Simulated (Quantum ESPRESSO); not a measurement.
## FeP: which magnetic order is lowest

Wanted: the moments of FeP and the energy of each order that was tried.

Program: Quantum ESPRESSO 7.5. Level of theory: LDA; plane waves with GBRV 1.5 LDA potentials, no spin-orbit coupling. Results are calculated unless marked as measured.

**Measured values to reproduce.**

“Anisotropic hyperfine interactions in FeP studied by 57Fe Mossbauer spectroscopy and 31P NMR” (2015, arxiv:1509.06953) quotes from earlier work for FeP, MnP-type orthorhombic, helimagnetic (earlier literature work): moment (Fe2 moment in the two-site helical model) 0.46 μB [literature value from one of two magnetic models that the neutron data could not …].

This is a report of a sequence of runs, with most program output left out.

### Step 1. The structure

Symmetry: Pnma, No. 62, orthorhombic system. The conventional cell has a = 5.187 Å, b = 3.093 Å, c = 5.793 Å, α = 90.00°, β = 90.00°, γ = 90.00°. Nearest to Fe lie 6 P at 2.26 to 2.35 Å. Nearest to P lie 6 Fe at 2.26 to 2.35 Å. Farther neighbours are not listed.

The cell comes from the Crystallography Open Database.

### Step 2. Run 1, typed as ferro ++++

The signs are those of the starting moments on the seeded atoms, the atoms that are given a moment.

The input, pw.in:

```
&CONTROL
  calculation = 'scf'
  prefix = 'pwscf'
  outdir = './tmp'
  pseudo_dir = './pseudo'
  disk_io = 'nowf'
/
&SYSTEM
  ibrav = 0
  celldm(1) = 8
  nat = 8
  ntyp = 2
  ecutwfc = 40
  ecutrho = 280
  nbnd = 60
  occupations = 'smearing'
  smearing = 'fd'
  degauss = 0.00734986
  nspin = 2
  starting_magnetization(1) = 0.175
  starting_magnetization(2) = 0
/
&ELECTRONS
  conv_thr = 1.6d-08
  electron_maxstep = 150
  mixing_beta = 0.3
/
ATOMIC_SPECIES
Fe     55.8450 fe_lda_v1.5.uspp.F.UPF
P      30.9738 p_lda_v1.5.uspp.F.UPF
CELL_PARAMETERS alat
   1.2252511760542    0.0000000000000    0.0000000000000
   0.0000000000000    0.7306153629334    0.0000000000000
   0.0000000000000    0.0000000000000    1.3683979299946
ATOMIC_POSITIONS crystal
Fe      0.9950000000    0.7500000000    0.2000000000
Fe      0.0050000000    0.2500000000    0.8000000000
Fe      0.5050000000    0.2500000000    0.7000000000
Fe      0.4950000000    0.7500000000    0.3000000000
P       0.8100000000    0.7500000000    0.5700000000
P       0.1900000000    0.2500000000    0.4300000000
P       0.6900000000    0.2500000000    0.0700000000
P       0.3100000000    0.7500000000    0.9300000000
K_POINTS automatic
8 8 8 0 0 0
```

Started as:

```sh
$ OMP_NUM_THREADS=1 mpirun -n 4 pw.x -nk 4 -in pw.in > pw.out
```

Run time: 4.8 min. Hardware: 4 MPI ranks of Intel Xeon Platinum 8375C at 2.90GHz (Ice Lake), shared host; peak memory 1.1 GiB; 19 min of CPU time.

Spin moment in the atom's sphere by atom:

| atom | spin moment in the atom's sphere (μB) |
| --- | --- |
| Fe1 | 0.296 |
| Fe2 | 0.296 |
| Fe3 | 0.296 |
| Fe4 | 0.296 |
| P5 | -0.015 |
| P6 | -0.015 |
| P7 | -0.015 |
| P8 | -0.015 |

Numbers from this step:

* smearing term TS: 0.1995 eV
* magnetization: 1.114 μB
* absolute magnetization: 1.348 μB
* final state: ferromagnetic

Spin density in the ac plane at fractional y = 0.250, with atoms of Fe and P within 0.2 Å of it.

Values in e/Å³, 15 rows by 14 columns, each cell a mean:
```
 0.02  0.02  0.01  0.00  0.00  0.00  0.00  0.00  0.00 -0.01 -0.01  0.00  0.00  0.01
 0.23  0.12  0.02  0.00  0.00  0.00  0.00  0.00  0.00  0.00  0.00  0.00  0.01  0.08
 0.60  0.26  0.03  0.00  0.00  0.02  0.06  0.05  0.02  0.00  0.00  0.00  0.05  0.28
 0.38  0.10  0.01  0.00  0.00  0.06  0.41  0.38  0.11  0.01  0.00  0.00  0.06  0.42
 0.05  0.02  0.00  0.00  0.00  0.05  0.30  0.57  0.27  0.03  0.00  0.00  0.02  0.06
 0.00  0.00  0.00  0.00  0.00  0.01  0.08  0.21  0.13  0.02  0.00  0.00  0.00  0.00
 0.00  0.00 -0.01 -0.01  0.00  0.00  0.01  0.02  0.02  0.01  0.00  0.00  0.00  0.00
 0.00  0.00  0.00  0.00  0.00  0.00  0.00  0.00  0.00  0.00  0.00  0.00  0.00  0.00
 0.00  0.00 -0.01  0.00  0.00  0.00  0.00  0.00  0.00  0.00  0.00  0.00  0.00  0.00
 0.00 -0.01  0.00  0.00  0.00  0.00  0.00  0.00  0.00  0.00  0.00  0.00  0.00  0.00
 0.00 -0.01  0.00  0.00  0.00  0.00  0.00  0.00  0.00  0.00  0.00  0.00  0.00  0.00
 0.00  0.00  0.00  0.00  0.00  0.00  0.00  0.00 -0.01  0.00  0.00  0.00  0.00  0.00
 0.00  0.00  0.00  0.00  0.00  0.00  0.00  0.00 -0.01  0.00  0.00  0.00  0.00  0.00
 0.00  0.00  0.00  0.00  0.00  0.00  0.00  0.00  0.00 -0.01  0.00  0.00  0.00  0.00
 0.00  0.00  0.00  0.00  0.00  0.00  0.00  0.00  0.00  0.00  0.00  0.00  0.00  0.00
```
Columns run along a (5.2 Å), rows up along c (5.8 Å). Atoms in or near the plane, at fractional coordinates: Fe at (0.00, 0.80), Fe at (0.50, 0.70), P at (0.19, 0.43), P at (0.69, 0.07).

Valence density in the ac plane at fractional y = 0.250, with atoms of Fe and P within 0.2 Å of it. It is the smooth field of the valence electrons, not physical close to the nuclei.

Ten steps, logarithmic in the rise over the least value, from '0' (0 e/Å³) to '9' (22 e/Å³), each cell a mean:
```
32100011222222
85211112222236
98311245321259
97311489731148
53212599831124
22222368621111
12222222210001
22222211000001
22332210000000
22222110000000
12221111110000
11100001222111
00000012222211
00000012233221
10000012222221
```
Columns run along a (5.2 Å), rows up along c (5.8 Å). Atoms in or near the plane, at fractional coordinates: Fe at (0.00, 0.80), Fe at (0.50, 0.70), P at (0.19, 0.43), P at (0.69, 0.07).

### Step 3. Run 2, typed as antiferro ++−−

Changes to pw.in since step 2:

```diff
@@ -11,6 +11,6 @@
   nat = 8
-  ntyp = 2
+  ntyp = 3
   ecutwfc = 40
   ecutrho = 280
-  nbnd = 60
+  nbnd = 55
   occupations = 'smearing'
@@ -20,3 +20,4 @@
   starting_magnetization(1) = 0.175
-  starting_magnetization(2) = 0
+  starting_magnetization(2) = -0.175
+  starting_magnetization(3) = 0
 /
@@ -28,3 +29,4 @@
 ATOMIC_SPECIES
-Fe     55.8450 fe_lda_v1.5.uspp.F.UPF
+Fe1    55.8450 fe_lda_v1.5.uspp.F.UPF
+Fe2    55.8450 fe_lda_v1.5.uspp.F.UPF
 P      30.9738 p_lda_v1.5.uspp.F.UPF
@@ -35,6 +37,6 @@
 ATOMIC_POSITIONS crystal
-Fe      0.9950000000    0.7500000000    0.2000000000
-Fe      0.0050000000    0.2500000000    0.8000000000
-Fe      0.5050000000    0.2500000000    0.7000000000
-Fe      0.4950000000    0.7500000000    0.3000000000
+Fe1     0.9950000000    0.7500000000    0.2000000000
+Fe1     0.0050000000    0.2500000000    0.8000000000
+Fe2     0.5050000000    0.2500000000    0.7000000000
+Fe2     0.4950000000    0.7500000000    0.3000000000
 P       0.8100000000    0.7500000000    0.5700000000
```

It took 5.2 min on 4 MPI ranks; peak memory 1.3 GiB.

Spin moment in the atom's sphere by atom:

| atom | spin moment in the atom's sphere (μB) |
| --- | --- |
| Fe1 | 0.468 |
| Fe2 | 0.468 |
| Fe3 | -0.469 |
| Fe4 | -0.469 |
| P5 | -0.003 |
| P6 | -0.003 |
| P7 | 0.003 |
| P8 | 0.003 |

Read from the output:

| Quantity | Value |
| --- | --- |
| smearing term TS | 0.1707 eV |
| magnetization | 0 μB |
| absolute magnetization | 2.078 μB |
| final state | antiferromagnetic |

Spin density in the ac plane at fractional y = 0.250, with atoms of Fe and P within 0.2 Å of it.

Values in units of 1e-1 e/Å³, 15 rows by 14 columns, each cell a mean:
```
 0.3  0.2  0.1  0.0  0.0  0.0  0.0  0.0  0.1  0.0  0.0  0.0  0.0  0.2
 3.4  1.7  0.3  0.0  0.0  0.0  0.0  0.0  0.0  0.0  0.0  0.0  0.2  1.3
 9.6  4.3  0.5  0.1  0.0 -0.2 -0.8 -0.8 -0.3 -0.1  0.0  0.1  0.9  5.2
 6.2  1.8  0.3  0.0 -0.1 -1.0 -5.7 -6.2 -1.9 -0.3  0.0  0.1  0.9  5.8
 0.9  0.3  0.1  0.0 -0.1 -1.0 -5.3 -9.2 -4.5 -0.5 -0.1  0.0  0.2  0.8
 0.0  0.0  0.0  0.0  0.0 -0.3 -1.4 -3.2 -1.8 -0.3  0.0  0.0  0.0  0.0
 0.0 -0.1  0.0  0.0  0.0  0.0 -0.2 -0.3 -0.2 -0.1  0.0  0.0  0.0  0.0
 0.0 -0.1  0.0  0.0  0.1  0.0  0.0  0.0  0.0  0.0  0.0  0.0  0.0  0.0
 0.0  0.0  0.0  0.0  0.1  0.0  0.0  0.0  0.0  0.0  0.0  0.0  0.0  0.0
-0.1 -0.1 -0.1  0.0  0.1  0.1  0.0  0.0  0.0  0.0  0.0  0.0  0.0  0.0
-0.1 -0.1 -0.1  0.0  0.0  0.0  0.0  0.0  0.0  0.0  0.0  0.0  0.0  0.0
 0.0  0.0  0.0  0.0  0.0  0.0  0.0  0.1  0.1  0.1  0.0  0.0  0.0  0.0
 0.0  0.0  0.0  0.0  0.0  0.0  0.0  0.1  0.1  0.1  0.0 -0.1 -0.1  0.0
 0.0  0.0  0.0  0.0  0.0  0.0  0.0  0.0  0.0  0.0  0.0 -0.1  0.0  0.0
 0.0  0.0  0.0  0.0  0.0  0.0  0.0  0.0  0.1  0.0  0.0 -0.1  0.0  0.0
```
Columns run along a (5.2 Å), rows up along c (5.8 Å). Atoms in or near the plane, at fractional coordinates: Fe at (0.00, 0.80), Fe at (0.50, 0.70), P at (0.19, 0.43), P at (0.69, 0.07).

Valence density in the ac plane at fractional y = 0.250, with atoms of Fe and P within 0.2 Å of it. It is the smooth field of the valence electrons, not physical close to the nuclei.

Ten steps, logarithmic in the rise over the least value, from '_' (0 e/Å³) to '@' (22 e/Å³), each cell a mean:
```
--::..______....::::::::::::
%%++::........::::::::::--**
@@%%--....::==++--::..::++@@
@@##--....==%%@@##--....==%%
++--::..::++@@@@%%--....::==
::::::::::--**%%**::........
..::::::::::::::::..______..
::::::::::::....__________..
::::----::::..______________
::::::::::....______________
..::::::............________
......________..::::::......
____________..::::::::::....
____________..::::----::::..
..__________..::::::::::::..
```
Columns run along a (5.2 Å), rows up along c (5.8 Å). Atoms in or near the plane, at fractional coordinates: Fe at (0.00, 0.80), Fe at (0.50, 0.70), P at (0.19, 0.43), P at (0.69, 0.07).

### Step 4. Run 3 (antiferro +−+−)

Changes to pw.in since step 3:

```diff
@@ -38,4 +38,4 @@
 Fe1     0.9950000000    0.7500000000    0.2000000000
-Fe1     0.0050000000    0.2500000000    0.8000000000
-Fe2     0.5050000000    0.2500000000    0.7000000000
+Fe2     0.0050000000    0.2500000000    0.8000000000
+Fe1     0.5050000000    0.2500000000    0.7000000000
 Fe2     0.4950000000    0.7500000000    0.3000000000
```

It took 3.6 min on 4 MPI ranks; peak memory 1 GiB; 14 min of CPU time.

Spin moment in the atom's sphere by atom:

| atom | spin moment in the atom's sphere (μB) |
| --- | --- |
| Fe1 | 0.523 |
| Fe2 | -0.523 |
| Fe3 | 0.523 |
| Fe4 | -0.523 |
| P5 | 0.001 |
| P6 | -0.001 |
| P7 | 0.001 |
| P8 | -0.001 |

This step gave:

```yaml
smearing_term_ts: 0.1551 eV
magnetization: 0 μB
absolute_magnetization: 2.303 μB
final_state: antiferromagnetic
```

### Step 5. The states side by side

An order is kept where moments of 0.15 μB or more survive with the typed signs; meshes match where a doubled cell samples the same k points as the first cell.

Orders:

| start | final state | typed order kept | energy over the lowest (meV a seeded atom) | largest site moment (μB) | net moment (μB a cell of the first run) | mesh matched | CPU time (s) |
| --- | --- | --- | --- | --- | --- | --- | --- |
| ferro ++++ | ferromagnetic | yes | 5.113 | 0.296 | 1.114 | yes | 1145 |
| antiferro ++-- | antiferromagnetic | yes | 1.051 | 0.4686 | 0 | yes | 1245 |
| antiferro +-+- | antiferromagnetic | yes | 0 | 0.523 | 0 | yes | 862.6 |

### Step 6. What came out

```
lowest state found      : antiferromagnetic (from antiferro +-+-)
largest site moment     : 0.523 μB
next state with moments : antiferromagnetic, 1.05 meV a seeded atom higher
```

What this shows: The two lowest states lie so close that the mesh, the smearing, the functional or spin–orbit coupling could swap them. The smearing terms TS of the orders run from 39 to 50 meV a seeded atom, so the differences would change at a smaller width: an order with a larger TS is lowered more by the smearing. This is the lowest of 3 collinear or spinless starts, no proof of the ground state. A computed site moment is spin alone and hangs on the region that is counted: the program's spheres do not touch and miss the tail of the moment. Measured moments hold any orbital part as well, and belong to the order of the sample, which need not be the order of this run. Energies are free energies at an electronic temperature of 1160 K, which lowers moments and differences where the moments are itinerant.

Comparison with the measured values:

```
        quantity  measured   in the sphere
moment (Fe) (μB)      0.46  0.52 (+13.7 %)
```

Measured values from arxiv:1509.06953 (2015).

Verdict: The moment is off by +13.7 %. No cell relaxation is part of this session.

[Logs and program files are shortened in this print: banners, set-up blocks, solver, clock and traceback lines can be left out without a mark of their own.]

[Logs are printed without paths, hosts, clocks, repeated set-up lines and the standing remarks that a program may print on its own settings, such as how far it seeks lower states.]

[Hosts, paths, dates, database ids (printed as entryN), source tags and the programs' standing remarks are cut or masked in the printed files.]

[Where a cell is said to come from a database of computed structures, the database is the Materials Project.]
